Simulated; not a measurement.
# Bands by layer and vacuum level of monolayer WSeS, part 3 of 4

Aim: the bands that angle-resolved photoemission would see on monolayer WSeS, and the vacuum level. Spin–orbit coupling is left out of the bands unless a step names it.

DFT, LDA, plane-wave PAW, default files, scalar-relativistic.

So far, gap on the k-mesh (eV): step 2 (the crystal that the slab is cut from) 1.04.

## 4. Bands by layer (continued)

A(k,E), bottom over k along the path and E. Zero: valence-band maximum.

Ten even steps from '_' (0.00 eV⁻¹) to '@' (1.23 eV⁻¹), each cell a mean:
```
________::::::____..**##%%##%%::____..------====--..--..____
..____________::::______..______..--::____..::::--++..____..
__....____________--++++@@**++==..____......__..__..==::..__
----::::::--....::==##@@**@@##====::..______----::..__------
____________::----++--______::==::--::--==--________..______
____..::--::::--==..____________====--::____________________
__________..::______________________________________________
____________________________________________________________
____________________________________________________________
......______________..........______________________........
____..::::......__________________________::==**--::..______
__________..==******************--..--====--::..::__________
______==++--::------..________--**%%**::..______..::________
------____--::______..--==--..________::==========++++==----
______..--____....----::..::----..____....__________::..____
++==++==::..::----..__________..::::______....::..::::##++++
--==**++::..--....______________..::==________________..::--
==--....--**--..__________________..--**::::....::::::----==
______..--____________________________..====________________
++======::::::::..________________::::..__..========--::==++
--::::..________..::..______..::::______::..________::++==--
____________________..::::::..____________::========::______
```
Columns: k along the path (Å⁻¹) from 0 to 3.14; rows upwards: E (eV) from -6.81 to 4.99.

Peaks of A(k,E) at the labelled points: for each region the eleven nearest the zero at most, each over 6 % of that point's highest, and the highest may be left out; weight and spread sum the levels within three half widths or 0.3 eV, so near peaks share levels. Peaks of the spectral function, the first 40 of 112 rows:

```
point  weight on  E (eV)  A (1/eV)  weight near the peak  rms spread of levels (eV)
    K      total   -5.85     6.492                     1                          0
    K      total   -5.51     6.283                     1                          0
    K      total   -4.59      6.39                     1                          0
    K      total   -3.79     6.474                     1                          0
    K      total   -3.39     6.263                     1                          0
    K      total   -2.39     6.316                     1                          0
    K      total    0.01     6.215                     1                          0
    K      total    2.01     6.393                     1                          0
    K      total    3.05      6.39                     1                          0
    K      total    4.05     6.373                     1                          0
    K        top   -5.85     1.707                 0.262                          0
    K        top   -5.51     1.849                 0.295                          0
    K        top   -4.59     1.825                 0.286                          0
    K        top   -3.79      1.64                  0.25                          0
    K        top   -3.39     2.721                 0.438                          0
    K        top   -2.39      2.02                  0.32                          0
    K        top    0.01     0.554                 0.089                          0
    K        top    2.01     0.333                 0.051                          0
    K        top    3.05      1.73                 0.272                          0
    K        top    4.05     0.804                 0.126                          0
    K     middle   -5.85     1.649                 0.257                          0
    K     middle   -5.51     0.792                 0.122                          0
    K     middle   -4.59      1.54                 0.241                          0
    K     middle   -3.79     2.643                 0.415                          0
    K     middle   -3.39     0.387                 0.055                          0
    K     middle   -2.39     1.684                 0.267                          0
    K     middle    0.01     4.404                 0.709                          0
    K     middle    2.01     4.784                  0.75                          0
    K     middle    3.05     2.636                 0.411                          0
    K     middle    4.05     3.874                 0.609                          0
    K     bottom   -5.85     1.574                  0.24                          0
    K     bottom   -5.51     2.122                  0.34                          0
    K     bottom   -4.59     1.829                 0.286                          0
    K     bottom   -3.79      1.62                 0.248                          0
    K     bottom   -3.39     2.262                 0.364                          0
    K     bottom   -2.39      1.65                 0.261                          0
    K     bottom    0.01      0.86                 0.138                          0
    K     bottom    2.01     0.202                 0.031                          0
    K     bottom    3.05     1.543                 0.242                          0
    K     bottom    4.05     1.012                 0.159                          0
```

The DOS has structure finer than the step of the table below, so its rows give means over 1 eV, whole bins alone (the curve runs from -16.9 to 6.01 eV). Peaks (eV: height): total -4.3: 4.92, -3.5: 4.14, -1.7: 4.21, 3.0: 4.51; W 5d -0.6: 1.73, 2.3: 1.73, 2.8: 2.73, 3.3: 2.64; S 3p -5.6: 0.978, -4.3: 1.55, -3.5: 1.57, -1.7: 1.22; Se 4p -4.3: 1.24, -3.5: 1.24, -1.7: 1.62, -1.3: 0.926; S 3s -12.5: 1.90.

* holds the states left over by the projection beside any projected weight of its own. The DOS by E, zero at the valence-band maximum; means over each step; 7 of 8 lines; values in states/eV/cell:

```csv
E (eV),total,W 5d,S 3p,Se 4p,S 3s,Se 4s,W 6s
-16,0,0,0,0,0,0,0
-15,0.265,0.00197,0.00341,0.00618,0.0394,0.127,0.0860
-14,0.578,0.0171,0.00931,0.0258,0.0961,0.312,0.112
-13,2.42,0.260,0.0386,0.0441,0.895,1.07,0.0894
-12,0.733,0.128,0.0111,0.00206,0.488,0.0906,0.00776
-11,0,0,0,0,0,0,0
-10,0,0,0,0,0,0,0
-9,0,0,0,0,0,0,0
-8,0,0,0,0,0,0,0
-7,0.165,0.0301,0.0448,0.0617,0.00463,0.00323,0.0176
-6,1.88,0.529,0.546,0.577,0.0396,0.0331,0.127
-5,1.53,0.411,0.477,0.498,0.0274,0.0429,0.0419
-4,2.52,0.722,0.838,0.691,0.0861,0.0655,0.0702
-3,2.30,0.835,0.790,0.589,0.0189,0.0122,0.0110
-2,2.71,0.704,0.843,1.01,0.0440,0.0405,0.0125
-1,2.19,0.986,0.509,0.598,0.0139,0.0114,0.0195
0,0.698,0.434,0.145,0.0858,0.00312,0.00292,0.00808
1,1.0e-4,5.2e-5,1.5e-5,2.7e-5,0,1.9e-6,8.7e-7
2,1.43,0.813,0.166,0.327,0.00223,0.0213,0.0244
3,3.52,2.13,0.579,0.507,0.0489,0.0268,0.0521
4,1.66,0.825,0.315,0.311,0.0313,0.0233,0.0163
5,1.79,0.632,0.294,0.293,0.0422,0.0304,0.119
```

This run's widths, added to any smearing of the DOS itself: Gaussian 0.6 eV, Lorentzian 0.2 eV plus 0.05 an eV of depth. Intensity against binding energy, zero at the valence-band maximum; values in % of the maximum within 13 eV:

```csv
binding energy (eV),60 eV,100 eV,1486.7 eV,5950 eV
-1,3.36,3.13,3.53,2.89
0,38.3,29.3,37.7,31.1
1,87.0,77.2,91.6,73.4
2,84.0,96.9,94.5,72.8
3,83.1,88.4,83.5,64.8
4,77.0,88.3,81.6,65.2
5,54.4,62.4,59.7,47.9
6,51.6,58.2,57.5,46.9
7,10.8,12.8,12.7,10.7
8,3.29,4.00,4.08,3.71
9,2.39,3.10,3.31,3.31
10,2.78,3.88,4.27,4.60
11,5.60,8.22,9.07,10.0
12,27.1,40.1,43.2,47.1
13,43.1,66.9,80.1,96.1
14,14.6,24.7,32.8,43.0
15,5.60,9.89,13.7,18.9
16,2.06,3.40,4.44,5.78
```

Maxima picked by a test of local sharpness, so broad peaks and shoulders can be missing; peaks within 0.45 eV of a curve's cut are left out. Valence peaks, by row:

```csv
photon energy (eV),binding energy (eV),height (% of the maximum within 13 eV),main shell,its share (%)
60,12.66,48.65,S 3s,55.28
60,5.562,65.39,W 5d,63.1
60,4.262,78.95,W 5d,60.45
60,3.362,89.91,W 5d,63.55
60,1.762,86.3,W 5d,63.41
60,0.6618,100,W 5d,79.48
100,12.71,73.53,S 3s,68.12
100,5.562,72.87,S 3p,61.96
100,4.262,91.21,S 3p,61.34
100,3.412,100,S 3p,64.49
100,1.912,97.51,S 3p,62.59
100,0.7118,83,S 3p,49.08
1487,12.76,85.41,S 3s,43.05
1487,5.562,70.52,W 5d,56.61
1487,4.262,84.78,W 5d,54.48
1487,3.412,90.7,W 5d,60.42
1487,1.762,98.26,W 5d,53.89
1487,0.6618,100,W 5d,76.9
5950,12.81,100,Se 4s,53.78
5950,5.562,56.57,W 5d,61.05
5950,4.262,68.74,W 5d,58.12
5950,3.412,70.14,W 5d,67.58
5950,1.762,76.03,W 5d,60.25
5950,0.6618,81.22,W 5d,81.9
```

From the valence-band maximum. Planar mean, electrostatic potential against z:

```
z (Å)  planar mean, electrostatic potential (eV)
    0                                       5.65
    1                                       5.29
    2                                       5.29
    3                                       5.29
    4                                       5.29
    5                                       5.26
    6                                       4.62
    7                                      -4.02
    8                                      -5.97
    9                                      -16.5
   10                                      -7.53
   11                                      -6.59
   12                                       5.01
   13                                       5.96
   14                                       6.00
   15                                       6.00
   16                                       6.00
   17                                       6.00
   18                                       5.73
```

The intensity has structure finer than the step of the table below, so its rows give means over 1 eV, whole bins alone (the curve runs from -16.9 to 1.41 eV). Peaks (eV: height): S K-beta -3.5: 99.7; S K-beta, E along x -3.4: 106; S K-beta, E along y -3.4: 106; S K-beta, E along z -4.3: 112, -2.0: 125; S L2,3 -12.6: 99.7, -4.3: 14.0.

Shapes are the site's partial DOS without matrix elements, which overweights lines from ligand s bands. Intensity against emission energy less the core level's binding energy, zero at the valence-band maximum; means over each step; 7 of 11 lines; values in % of the unpolarised maximum:

```csv
emission energy less the core level's binding energy (eV),S K-beta,"S K-beta, E along x","S K-beta, E along y","S K-beta, E along z","S L2,3",W L-beta5,Se K-beta valence
-16,0.686,0.627,0.627,0.805,2.64,10.1,2.90
-15,1.17,0.997,0.997,1.51,7.99,13.0,3.98
-14,2.07,1.87,1.87,2.46,22.9,16.5,5.29
-13,3.42,3.22,3.22,3.82,76.3,19.6,6.12
-12,2.62,2.34,2.34,3.18,50.9,21.3,6.28
-11,1.82,1.78,1.78,1.91,7.78,22.2,6.95
-10,2.14,2.18,2.18,2.05,2.84,24.3,8.88
-9,3.15,3.29,3.29,2.86,1.53,29.1,12.8
-8,5.82,6.25,6.25,4.95,1.05,37.6,20.9
-7,17.6,19.6,19.6,13.5,1.59,50.3,37.8
-6,53.6,60.1,60.1,40.6,4.37,65.9,61.7
-5,68.6,72.1,72.1,61.5,4.77,80.7,78.8
-4,88.8,82.8,82.8,101,8.75,92.3,89.3
-3,90.8,95.1,95.1,82.4,3.07,98.8,95.5
-2,89.4,77.3,77.3,114,5.03,98.9,98.5
-1,64.6,54.3,54.3,85.1,2.00,90.9,78.9
0,27.7,21.2,21.2,40.8,0.654,74.3,45.8
```

The spectra weight each projected shell by its atomic cross section (Dirac–Hartree–Slater) and angular factor, for unpolarised light with the analyser at 60° from the beam. Broadening, on top of any smearing of the DOS itself: a Gaussian of 0.6 eV and a Lorentzian of 0.2 eV plus 0.05 times the binding energy (full widths), Fermi edge at 77 K. Each atom is damped by exp[−depth/(λ cos θ)], θ = 0° from the normal, λ from the universal curve. Curves are cut 10 eV under the photon energy, above any shell that the free atom's threshold puts out of reach, or at the lower edge of the window: 16.9 eV at 60 eV, 16.9 eV at 100 eV, 16.9 eV at 1486.7 eV and 16.9 eV at 5950 eV. A star in tables and legends marks shells that hold the states left over by the projection (1.2 % of the filled ones), a stand-in for orbitals that the files don't project on. Dipole terms alone, which is rough above 3 keV; no background, satellites or final-state effects.

How the area divides among the shells (%):

```csv
shell,60 eV,100 eV,1486.7 eV,5950 eV
S 3s,10.9,17.9,12.6,12.1
S 3p,23.6,46.5,7.6,2.0
W 6s,0.2,0.4,1.0,2.6
W 5d,60.2,24.6,48.5,46.4
Se 4s,2.5,5.6,12.3,22.4
Se 4p,2.6,4.9,17.8,14.1
```

Regions along c: top from 10.3 to 14.7 Å, middle from 8.3 to 9.9 Å, bottom from 3.5 to 7.9 Å.

States with weight above 0.08 nearest the zero at K of the zone, within the window kept, -6.7 to 5.0 eV (levels that the program groups as degenerate share a row):

```csv
E (eV),"weight, total","weight, top","weight, middle","weight, bottom"
-5.86,1.00,0.26,0.26,0.24
-5.50,1.00,0.29,0.12,0.34
-4.60,1.00,0.29,0.24,0.29
-3.79,1.00,0.25,0.41,0.25
-3.38,1.00,0.44,0.06,0.36
-2.40,1.00,0.32,0.27,0.26
0.00,1.00,0.09,0.71,0.14
2.01,1.00,0.05,0.75,0.03
3.05,1.00,0.27,0.41,0.24
4.05,1.00,0.13,0.61,0.16
```

States with weight above 0.08 nearest the zero at Γ of the zone, within the window kept, -6.7 to 5.0 eV (levels that the program groups as degenerate share a row):

| E (eV) | weight, total | weight, top | weight, middle | weight, bottom |
| --- | --- | --- | --- | --- |
| -6.51 | 1.00 | 0.25 | 0.48 | 0.20 |
| -2.66 | 2.00 | 0.43 | 1.18 | 0.07 |
| -2.42 | 1.00 | 0.23 | 0.15 | 0.40 |
| -1.15 | 2.00 | 0.28 | 0.88 | 0.39 |
| -0.27 | 1.00 | 0.32 | 0.36 | 0.11 |
| 3.19 | 2.00 | 0.89 | 0.69 | 0.16 |
| 3.48 | 2.00 | 0.24 | 0.52 | 1.05 |
| 4.64 | 1.00 | 0.06 | 0.08 | 0.62 |

States with weight above 0.08 nearest the zero at M of the zone, within the window kept, -6.7 to 5.0 eV (levels that the program groups as degenerate share a row):

| E (eV) | weight, total | weight, top | weight, middle | weight, bottom |
| --- | --- | --- | --- | --- |
| -5.42 | 1.00 | 0.32 | 0.14 | 0.36 |
| -4.39 | 1.00 | 0.32 | 0.44 | 0.14 |
| -3.24 | 1.00 | 0.30 | 0.33 | 0.13 |
| -2.23 | 1.00 | 0.26 | 0.23 | 0.36 |
| -0.93 | 1.00 | 0.24 | 0.48 | 0.10 |
| -0.80 | 1.00 | 0.28 | 0.14 | 0.40 |
| 2.99 | 1.00 | 0.03 | 0.89 | 0.03 |
| 3.17 | 1.00 | 0.11 | 0.53 | 0.21 |
| 4.02 | 1.00 | 0.17 | 0.43 | 0.21 |
| 4.88 | 1.00 | 0.26 | 0.40 | 0.27 |

The largest force component on a free atom is 0.114 eV/Å. The relaxation held a dispersion term that this run leaves out, so the two needn't agree; the term doesn't enter the levels.

The run (SCF, states at listed k-points, fields at the nuclei and DOS, LDA, WSeS, 3 atoms, k-mesh 12×12×1, cutoff 420 eV) took 15 s on 2 threads of Arm Neoverse V2, shared host.

(Continued in part 4 of 4.)

[Logs are printed without paths, hosts, clocks, repeated set-up lines and the standing remarks that a program may print on its own settings, such as how far it seeks lower states.]

[Hosts, paths, dates, database ids (printed as entryN), source tags and the programs' standing remarks are cut or masked in the printed files.]

[Maps of the electrostatic potential energy from the program leave out the sawtooth potential of an applied field or a dipole correction, so their vacuum need not be flat; work functions include it.]
